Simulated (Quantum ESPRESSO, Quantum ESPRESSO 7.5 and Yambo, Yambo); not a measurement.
# Excitons of PbSe (Clausthalite): kernels and approximations

Aim: the absorption spectrum of PbSe (Clausthalite) with electron-hole interaction, and what each part of the kernel does.

Program: Quantum ESPRESSO 7.5 and Yambo 5.3.0. Level of theory: PBE and many-body steps on it, plane waves. Results are calculated unless marked as measured.

This is a report of a sequence of runs, with most program output left out.

## 1. The starting structure

The structure is cubic, space group Fm-3m (No. 225). The conventional cell has a = 6.121 Å, b = 6.121 Å, c = 6.121 Å, α = 90.00°, β = 90.00°, γ = 90.00°. Nearest to Pb lie 6 Se at 3.06 Å. Nearest to Se lie 6 Pb at 3.06 Å. Farther neighbours and most contacts between anions are not listed.

The cell and positions come from the Crystallography Open Database and are kept as given unless a step says otherwise. Spin-orbit coupling is left out unless a step names it.

## 2. Empty states on the mesh, 4×4×4 mesh, 145 bands

This step: Quantum ESPRESSO 7.5; DFT, PBE, plane waves, norm-conserving pseudopotentials.

The sums over transitions need many empty states on a uniform mesh; this step solves for them.

Contents of pw.in:

```
&control
  calculation = 'nscf'
  prefix = 'x'
  outdir = 'o'
  pseudo_dir = 'pseudo'
/
&system
  ibrav = 0
  nat = 2
  ntyp = 2
  ecutwfc = 78.0
  nbnd = 145
  force_symmorphic = .true.
/
&electrons
  conv_thr = 1e-9
  electron_maxstep = 80
  diago_full_acc = .true.
  diago_thr_init = 5e-6
/
ATOMIC_SPECIES
  Pb 207.2 Pb.upf
  Se 78.971 Se.upf
CELL_PARAMETERS angstrom
  -0.0000000000 3.0606500000 3.0606500000
  3.0606500000 -0.0000000000 3.0606500000
  3.0606500000 3.0606500000 -0.0000000000
ATOMIC_POSITIONS crystal
  Pb 0.0000000000 0.0000000000 0.0000000000
  Se 0.5000000000 0.5000000000 0.5000000000
K_POINTS automatic
  4 4 4 0 0 0
```

Launch:

```console
> OMP_NUM_THREADS=1 mpirun -n 4 pw.x -nk 4 -in pw.in > pw.out
```

It took 12 s on 4 MPI ranks of Arm Neoverse V1, shared host; peak memory 0.43 GiB; 46 s of CPU time.

Numbers from this step:

| Property | Result |
| --- | --- |
| gap | 0.2974 eV |
| k of the valence top | 0, 0, -0.5 |
| k of the conduction bottom | 0, 0, -0.5 |
| least direct gap | 0.2974 eV |
| k points computed | 8 |
| lowest point of the top converged band, above the valence top | 89.6146 eV |

On this mesh the gap is 0.297 eV.

The density comes from a self-consistent run that is not shown.

## 3. Conversion and set-up

This step: Yambo 5.3.0; conversion and set-up on PBE, plane waves, norm-conserving pseudopotentials.

The states are converted to the many-body program's format and the q mesh is built.

Launch:

```console
> (cd o/x.save; p2y > p2y.log; mv SAVE ../..); yambo > setup.log
```

## 4. Screening and self-energy, 4×4×4 mesh, 145 bands, screening to 129.3 eV

Now the one-shot GW correction: screening in the RPA, then the self-energy of the levels asked for.

This step: G0W0 on PBE, plane waves, norm-conserving pseudopotentials.

Contents of gw1.in:

```
HF_and_locXC
gw0
dyson
ppa
em1d
rim_cut
RandQpts= 1000000
RandGvec= 1 RL
EXXRLvcs= 78 Ry
VXCRLvcs= 312 Ry
Chimod= "HARTREE"
% BndsRnXp
 1 | 145 |
%
NGsBlkXp= 9.5 Ry
% LongDrXp
 1 | 1 | 1 |
%
% GbndRnge
 1 | 145 |
%
DysSolver= "n"
ExtendOut
PPAPntXp= 27.21138 eV
% QPkrange
 1 | 8 | 13 | 21 |
%
```

Launch:

```console
> OMP_NUM_THREADS=1 mpirun -n 4 yambo -F gw1.in -J gw1 -C gw1 > gw1.log
```

Numbers from this step:

```
G0W0 gap on the mesh                         : 0.7227 eV
starting gap on the mesh                     : 0.2974 eV
k of the valence top                         : 0, 0, -0.5
k of the conduction bottom                   : 0, 0, -0.5
least direct G0W0 gap on the computed points : 0.7227 eV
```

The gap on the mesh goes from 0.30 eV to 0.72 eV, a correction of +0.43 eV.

The gap opens by 0.425 eV; the next steps shift the empty bands rigidly by 0.425 eV.

## 5. Excitons

Light makes an electron and a hole together. The Bethe-Salpeter equation adds their screened attraction and their exchange, in a window of bands around the gap.

This step: Bethe-Salpeter equation on PBE with a scissors shift, plane waves, norm-conserving pseudopotentials.

Contents of bse3.in:

```
optics
bss
bse
em1s
dipoles
rim_cut
RandQpts= 1000000
RandGvec= 1 RL
Chimod= "HARTREE"
BSKmod= "SEX"
BSEmod= "resonant"
BSSmod= "d"
BSENGexx= 30 Ry
BSENGBlk= 6 Ry
% BSEQptR
 1 | 1 |
%
% BSEBands
 13 | 21 |
%
% BEnRange
 0 | 6 | eV
%
% BDmRange
 0.1 | 0.1 | eV
%
BEnSteps= 121
% BLongDir
 1 | 0 | 0 |
%
% BndsRnXs
 1 | 75 |
%
NGsBlkXs= 6 Ry
% LongDrXs
 1 | 1 | 1 |
%
% KfnQP_E
 0.425 | 1.0 | 1.0 |
%
WRbsWF
```

Launch:

```console
> OMP_NUM_THREADS=1 mpirun -n 4 yambo -F bse3.in -J bse3 -C bse3 > bse3.log
```

This step gave:

```yaml
transitions_in_the_window: 1152
direct_gap_of_the_transition_levels: 0.7224 eV
lowest_state: 0.7217 eV
first_strong_exciton_over_a_fiftieth_of_the_strongest_listed: 0.7252 eV
binding_of_the_lowest_state_below_the_direct_gap: 6.65e-4 eV
coulomb_term_of_one_mesh_cell: 0.03190 eV
```

The binding is 0.021 times the screened Coulomb term of one mesh cell (0.03 eV), so it is not shown settled.

The lowest state lies at 0.722 eV, 0.001 eV under the direct gap.

Lines within 3 meV are set at the lowest of them, and the highest group, which the list may cut short, is left out. Lines of the exciton spectrum (strongest = 100):

| position (eV) | lines merged | strength, relative |
| --- | --- | --- |
| 0.722 | 1 | 0.0 |
| 0.725 | 3 | 100 |
| 2.101 | 3 | 54 |
| 2.111 | 3 | 0.0 |
| 2.122 | 2 | 0.0 |
| 2.160 | 3 | 32 |
| 2.178 | 3 | 0.0 |
| 2.183 | 2 | 0.0 |

The ε₂ has structure finer than the step of the table below, so its rows give means over 0.2 eV, whole bins alone (the curve runs from 0 to 6 eV). Peaks (eV: height): BSE 0.75: 134, 2.10: 113, 3.10: 49.5; no electron-hole interaction 0.70: 130, 2.15: 98.1, 3.40: 60.8.

Field along x; broadening 0.1 eV; transition window only. Limits: finite bands, cutoff and mesh; exchange with frozen shells missing; mesh may overstate the screening; no spin-orbit coupling; exciton not shown settled in the k mesh. Table of ε₂ by photon energy; means over each step:

| photon energy (eV) | BSE | no electron-hole interaction |
| --- | --- | --- |
| 0.2 | 5.64 | 5.42 |
| 0.4 | 14.0 | 13.6 |
| 0.6 | 65.5 | 64.1 |
| 0.8 | 92.0 | 86.7 |
| 1.0 | 19.9 | 18.6 |
| 1.2 | 8.10 | 7.48 |
| 1.4 | 5.91 | 5.26 |
| 1.6 | 6.95 | 5.81 |
| 1.8 | 14.0 | 10.6 |
| 2.0 | 59.8 | 41.2 |
| 2.2 | 79.3 | 75.6 |
| 2.4 | 22.7 | 22.9 |
| 2.6 | 19.5 | 17.5 |
| 2.8 | 12.9 | 10.9 |
| 3.0 | 33.5 | 24.7 |
| 3.2 | 37.8 | 36.8 |
| 3.4 | 37.8 | 52.1 |
| 3.6 | 17.3 | 30.3 |
| 3.8 | 7.06 | 10.1 |
| 4.0 | 5.24 | 6.60 |
| 4.2 | 10.7 | 13.3 |
| 4.4 | 9.06 | 14.8 |
| 4.6 | 3.52 | 6.20 |
| 4.8 | 2.29 | 3.44 |
| 5.0 | 4.71 | 7.20 |
| 5.2 | 3.11 | 4.16 |
| 5.4 | 1.68 | 1.79 |
| 5.6 | 1.73 | 1.65 |
| 5.8 | 3.34 | 3.36 |

The program warns that the window of bands cuts a degenerate level, which breaks the symmetry of states and spectrum.

## 6. Levels from G0W0

This step: Bethe-Salpeter equation on PBE with G0W0 levels, plane waves, norm-conserving pseudopotentials.

bse4.in, as its differences from bse3.in of step 5:

```diff
@@ -21,3 +21,3 @@
 % BEnRange
- 0 | 6 | eV
+ 0 | 4 | eV
 %
@@ -26,3 +26,3 @@
 %
-BEnSteps= 121
+BEnSteps= 81
 % BLongDir
@@ -37,5 +37,3 @@
 %
-% KfnQP_E
- 0.425 | 1.0 | 1.0 |
-%
+KfnQPdb= "E < ./gw1/ndb.QP"
 WRbsWF
```

Launch:

```console
> OMP_NUM_THREADS=1 mpirun -n 4 yambo -F bse4.in -J bse4,bse3_W -C bse4 > bse4.log
```

This step gave:

```yaml
transitions_in_the_window: 1152
direct_gap_of_the_transition_levels: 0.7227 eV
lowest_state: 0.7220 eV
first_strong_exciton_over_a_fiftieth_of_the_strongest_listed: 0.7255 eV
binding_of_the_lowest_state_below_the_direct_gap: 6.60e-4 eV
coulomb_term_of_one_mesh_cell: 0.03190 eV
```

The binding is 0.021 times the screened Coulomb term of one mesh cell (0.03 eV), so it is not shown settled.

The lowest state lies at 0.722 eV, 0.001 eV under the direct gap.

Field along x; broadening 0.1 eV; transition window only. Limits: finite bands, cutoff and mesh; exchange with frozen shells missing; mesh may overstate the screening; no spin-orbit coupling; exciton not shown settled in the k mesh. Table of ε₂ by photon energy; read off at these points:

| photon energy (eV) | BSE | no electron-hole interaction |
| --- | --- | --- |
| 0.00 | 3.02 | 2.90 |
| 0.10 | 3.95 | 3.79 |
| 0.20 | 5.41 | 5.20 |
| 0.30 | 7.91 | 7.64 |
| 0.45 | 17.1 | 16.6 |
| 0.55 | 35.4 | 34.7 |
| 0.65 | 90.9 | 89.5 |
| 0.75 | 134 | 127 |
| 0.85 | 56.5 | 52.6 |
| 0.95 | 24.5 | 22.9 |
| 1.10 | 10.8 | 10.0 |
| 1.20 | 7.60 | 7.05 |
| 1.30 | 6.08 | 5.56 |
| 1.40 | 5.41 | 4.86 |
| 1.50 | 5.35 | 4.68 |
| 1.60 | 5.84 | 4.96 |
| 1.75 | 8.16 | 6.54 |
| 1.85 | 11.9 | 9.12 |
| 1.95 | 20.7 | 14.9 |
| 2.05 | 45.6 | 30.2 |
| 2.15 | 106 | 73.8 |
| 2.20 | 117 | 95.8 |
| 2.25 | 96.0 | 92.8 |
| 2.40 | 33.4 | 36.1 |
| 2.50 | 24.3 | 25.9 |
| 2.60 | 13.9 | 14.2 |
| 2.70 | 9.85 | 9.47 |
| 2.80 | 9.07 | 8.18 |
| 2.90 | 10.8 | 8.88 |
| 3.05 | 24.3 | 16.2 |
| 3.15 | 54.6 | 34.4 |
| 3.20 | 61.0 | 47.2 |
| 3.25 | 51.7 | 50.5 |
| 3.35 | 46.0 | 59.5 |
| 3.45 | 28.2 | 50.9 |
| 3.55 | 15.1 | 25.6 |
| 3.70 | 16.3 | 25.7 |
| 3.80 | 13.3 | 19.1 |
| 3.90 | 7.01 | 9.61 |
| 4.00 | 5.00 | 6.55 |

The program warns that the window of bands cuts a degenerate level, which breaks the symmetry of states and spectrum.

## 7. Triplet (no exchange term)

This step: Bethe-Salpeter equation on PBE with a scissors shift, plane waves, norm-conserving pseudopotentials.

bse5.in, as its differences from bse4.in of step 6:

```diff
@@ -12,3 +12,3 @@
 BSSmod= "d"
-BSENGexx= 30 Ry
+BSENGexx= 1 RL
 BSENGBlk= 6 Ry
@@ -37,3 +37,5 @@
 %
-KfnQPdb= "E < ./gw1/ndb.QP"
+% KfnQP_E
+ 0.425 | 1.0 | 1.0 |
+%
 WRbsWF
```

Launch:

```console
> OMP_NUM_THREADS=1 mpirun -n 4 yambo -F bse5.in -J bse5,bse3_W -C bse5 > bse5.log
```

The lowest triplet lies at 0.694 eV; without spin-orbit coupling triplets are dark, so no spectrum is read.

The program warns that the window of bands cuts a degenerate level, which breaks the symmetry of states and spectrum.

## 8. Beyond Tamm-Dancoff

bse6.in, as its differences from bse5.in of step 7:

```diff
@@ -10,5 +10,5 @@
 BSKmod= "SEX"
-BSEmod= "resonant"
+BSEmod= "coupling"
 BSSmod= "d"
-BSENGexx= 1 RL
+BSENGexx= 30 Ry
 BSENGBlk= 6 Ry
```

Launch:

```console
> OMP_NUM_THREADS=1 mpirun -n 4 yambo -F bse6.in -J bse6,bse3_W -C bse6 > bse6.log
```

This step gave:

| Property | Result |
| --- | --- |
| transitions in the window | 1152 |
| direct gap of the transition levels | 0.7224 eV |
| lowest state | 0.7205 eV |
| first strong exciton (over a fiftieth of the strongest listed) | 0.7223 eV |
| binding of the lowest state below the direct gap | 0.001905 eV |
| Coulomb term of one mesh cell | 0.03190 eV |

The binding is 0.060 times the screened Coulomb term of one mesh cell (0.03 eV), so it is not shown settled.

The lowest state lies at 0.720 eV, 0.002 eV under the direct gap.

The program warns that the window of bands cuts a degenerate level, which breaks the symmetry of states and spectrum.

## 9. Finite momentum (q 2)

bse7.in, as its differences from bse6.in of step 8:

```diff
@@ -10,3 +10,3 @@
 BSKmod= "SEX"
-BSEmod= "coupling"
+BSEmod= "resonant"
 BSSmod= "d"
@@ -15,3 +15,3 @@
 % BSEQptR
- 1 | 1 |
+ 2 | 2 |
 %
```

Launch:

```console
> OMP_NUM_THREADS=1 mpirun -n 4 yambo -F bse7.in -J bse7,bse3_W -C bse7 > bse7.log
```

Numbers from this step:

```yaml
transitions_in_the_window: 1152
lowest_state: 1.764 eV
first_strong_exciton_over_a_fiftieth_of_the_strongest_listed: 1.764 eV
```

The lowest state lies at 1.764 eV.

The ε₂ has structure finer than the step of the table below, so its rows give means over 0.2 eV, whole bins alone (the curve runs from 0 to 4 eV). Peaks (eV: height): BSE 2.85: 12.6, 3.35: 12.2; no electron-hole interaction 2.85: 9.07, 3.35: 8.96.

Longitudinal response along q; broadening 0.1 eV; transition window only; momentum transfer q number 2. Limits: finite bands, cutoff and mesh; exchange with frozen shells missing; mesh may overstate the screening; no spin-orbit coupling; exciton not shown settled in the k mesh. The ε₂ by photon energy; means over each step:

| photon energy (eV) | BSE | no electron-hole interaction |
| --- | --- | --- |
| 0.2 | 0.106 | 0.0904 |
| 0.4 | 0.119 | 0.101 |
| 0.6 | 0.137 | 0.115 |
| 0.8 | 0.160 | 0.132 |
| 1.0 | 0.192 | 0.155 |
| 1.2 | 0.243 | 0.191 |
| 1.4 | 0.351 | 0.261 |
| 1.6 | 0.802 | 0.535 |
| 1.8 | 1.54 | 1.01 |
| 2.0 | 0.765 | 0.547 |
| 2.2 | 0.819 | 0.596 |
| 2.4 | 1.51 | 1.06 |
| 2.6 | 4.00 | 2.62 |
| 2.8 | 10.0 | 6.64 |
| 3.0 | 5.48 | 4.55 |
| 3.2 | 6.29 | 4.12 |
| 3.4 | 9.91 | 7.49 |
| 3.6 | 6.90 | 4.58 |
| 3.8 | 14.7 | 7.82 |

The program warns that the window of bands cuts a degenerate level, which breaks the symmetry of states and spectrum.

## 10. Finite momentum (q 3)

bse8.in, as its differences from bse7.in of step 9:

```diff
@@ -15,3 +15,3 @@
 % BSEQptR
- 2 | 2 |
+ 3 | 3 |
 %
```

Launch:

```console
> OMP_NUM_THREADS=1 mpirun -n 4 yambo -F bse8.in -J bse8,bse3_W -C bse8 > bse8.log
```

Numbers from this step:

```yaml
transitions_in_the_window: 1152
lowest_state: 2.574 eV
first_strong_exciton_over_a_fiftieth_of_the_strongest_listed: 3.068 eV
```

The lowest state lies at 2.574 eV.

The program warns that the window of bands cuts a degenerate level, which breaks the symmetry of states and spectrum.

## 11. RPA with local fields (no direct term)

Contents of bse9.in:

```
optics
bss
bse
em1s
dipoles
rim_cut
RandQpts= 1000000
RandGvec= 1 RL
Chimod= "HARTREE"
BSKmod= "HARTREE"
BSEmod= "resonant"
BSSmod= "h"
BSENGexx= 30 Ry
BSENGBlk= 6 Ry
% BSEQptR
 1 | 1 |
%
% BSEBands
 13 | 21 |
%
% BEnRange
 0 | 6 | eV
%
% BDmRange
 0.1 | 0.1 | eV
%
BEnSteps= 121
% BLongDir
 1 | 0 | 0 |
%
% BndsRnXs
 1 | 75 |
%
NGsBlkXs= 6 Ry
% LongDrXs
 1 | 1 | 1 |
%
% KfnQP_E
 0.425 | 1.0 | 1.0 |
%
BSHayTrs= -0.02
```

Launch:

```console
> OMP_NUM_THREADS=1 mpirun -n 4 yambo -F bse9.in -J bse9,bse3_W -C bse9 > bse9.log
```

Numbers from this step:

| Property | Result |
| --- | --- |
| transitions in the window | 1152 |
| direct gap of the transition levels | 0.7224 eV |

The program warns that the window of bands cuts a degenerate level, which breaks the symmetry of states and spectrum.

## 12. Solver that the build lacks

Contents of bse10.in:

```
optics
bss
bse
em1s
dipoles
rim_cut
RandQpts= 1000000
RandGvec= 1 RL
Chimod= "HARTREE"
BSKmod= "SEX"
BSEmod= "resonant"
BSSmod= "s"
BSENGexx= 30 Ry
BSENGBlk= 6 Ry
% BSEQptR
 1 | 1 |
%
% BSEBands
 13 | 21 |
%
% BEnRange
 0 | 4 | eV
%
% BDmRange
 0.1 | 0.1 | eV
%
BEnSteps= 81
% BLongDir
 1 | 0 | 0 |
%
% BndsRnXs
 1 | 75 |
%
NGsBlkXs= 6 Ry
% LongDrXs
 1 | 1 | 1 |
%
% KfnQP_E
 0.425 | 1.0 | 1.0 |
%
WRbsWF
```

Launch:

```console
> OMP_NUM_THREADS=1 mpirun -n 4 yambo -F bse10.in -J bse10,bse3_W -C bse10 > bse10.log
```

The run ended normally, though the input holds a fault or crude settings.

The fault put into this input: solver that the build lacks.

## 13. The runs together

| run | mesh | transitions | broadening (eV) | direct gap (eV) | lowest state (eV) | binding (eV) | mesh cell's term (eV) | tallest peak (eV) | height |
| --- | --- | --- | --- | --- | --- | --- | --- | --- | --- |
| excitons | 4×4×4 | 1152 | 0.1 | 0.722 | 0.722 | 0.001 | 0.032 | 0.75 | 134 |
| levels from G0W0 | 4×4×4 | 1152 | 0.1 | 0.723 | 0.722 | 0.001 | 0.032 | 0.75 | 134 |
| triplet (no exchange term) | 4×4×4 | 1152 | 0.1 | 0.722 | 0.694 | 0.028 | 0.032 | - | - |
| beyond Tamm-Dancoff | 4×4×4 | 1152 | 0.1 | 0.722 | 0.720 | 0.002 | 0.032 | 0.70 | 129 |
| finite momentum (q 2) | 4×4×4 | 1152 | 0.1 | - | 1.764 | - | - | - | - |
| finite momentum (q 3) | 4×4×4 | 1152 | 0.1 | - | 2.574 | - | - | - | - |
| RPA with local fields (no direct term) | 4×4×4 | 1152 | 0.1 | 0.722 | - | - | - | 0.75 | 135 |

## 14. What came out

| Item | Value |
| --- | --- |
| excitons | lowest state 0.722 eV (not settled in the k mesh) |
| levels from G0W0 | lowest state 0.722 eV (not settled in the k mesh) |
| triplet (no exchange term) | lowest state 0.694 eV (not settled in the k mesh) |
| beyond Tamm-Dancoff | lowest state 0.720 eV (not settled in the k mesh) |
| finite momentum (q 2) | lowest state 1.764 eV (not settled in the k mesh) |
| finite momentum (q 3) | lowest state 2.574 eV (not settled in the k mesh) |
| RPA with local fields (no direct term) | tallest peak 0.8 eV |

What this shows: On the 4×4×4 mesh the lowest exciton lies at 0.722 eV, 0.001 eV below the direct gap; one cell of the mesh carries a screened Coulomb term of 0.03 eV, so this binding is not shown settled. Levels from G0W0, against «excitons (4×4×4)»: the lowest state stays within 0.01 eV (keys changed: BEnSteps, KfnQP_E and BEnRange). Triplet (no exchange term), against «excitons (4×4×4)»: the lowest state moves by −0.027 eV (keys changed: BSENGexx, BEnSteps and BEnRange). Triplets are dark. Beyond Tamm-Dancoff, against «excitons (4×4×4)»: the lowest state stays within 0.01 eV (keys changed: BSEmod, BEnSteps and BEnRange). Finite momentum (q 2), against «excitons (4×4×4)»: the lowest state moves by +1.042 eV (keys changed: BSEQptR, BEnSteps and BEnRange). Finite momentum (q 3), against «excitons (4×4×4)»: the lowest state moves by +1.852 eV (keys changed: BSEQptR, BEnSteps and BEnRange). RPA with local fields (no direct term), against «excitons (4×4×4)»: the tallest peak stays (keys changed: BSKmod, BSSmod and BSHayTrs). A rigid shift treats all transitions alike. In the G0W0 table the openings from the upper filled bands to the empty bands at the same k run from +0.32 to +1.25 eV (median +0.58), where the shift is +0.42 eV, so peaks stand off by such differences. Lines within a few meV of each other can be one level split by numerical noise, or distinct levels. Screening is static and electronic alone, and only transitions inside the band window count. Where an edge is built on 6p states of lead, bismuth or thallium, scalar-relativistic gaps usually stand too wide, by a few tenths to over one eV. The norm-conserving file of at least one element keeps a d shell over frozen s and p shells of the same row. Exchange with those shells is missing from the self-energy, an error of 0.3 to 0.9 eV in cases checked, whose sign depends on which edge lies on those atoms. The RPA ε∞ on this mesh reaches over 25; with a narrow direct gap a coarse mesh can overstate it, and the correction is then too small. The many-body steps are scalar-relativistic: spin-orbit coupling is not in them.

[Paths, hosts, dates, memory and timing lines, banners, echoed tables and standing remarks are left out of the program output.]

[Logs are printed without paths, hosts, clocks, repeated set-up lines and the standing remarks that a program may print on its own settings, such as how far it seeks lower states.]

[Runs of the session that timed out or met a known fault of the program may be left out.]

[Hosts, paths, dates, database ids (printed as entryN), source tags and the programs' standing remarks are cut or masked in the printed files.]
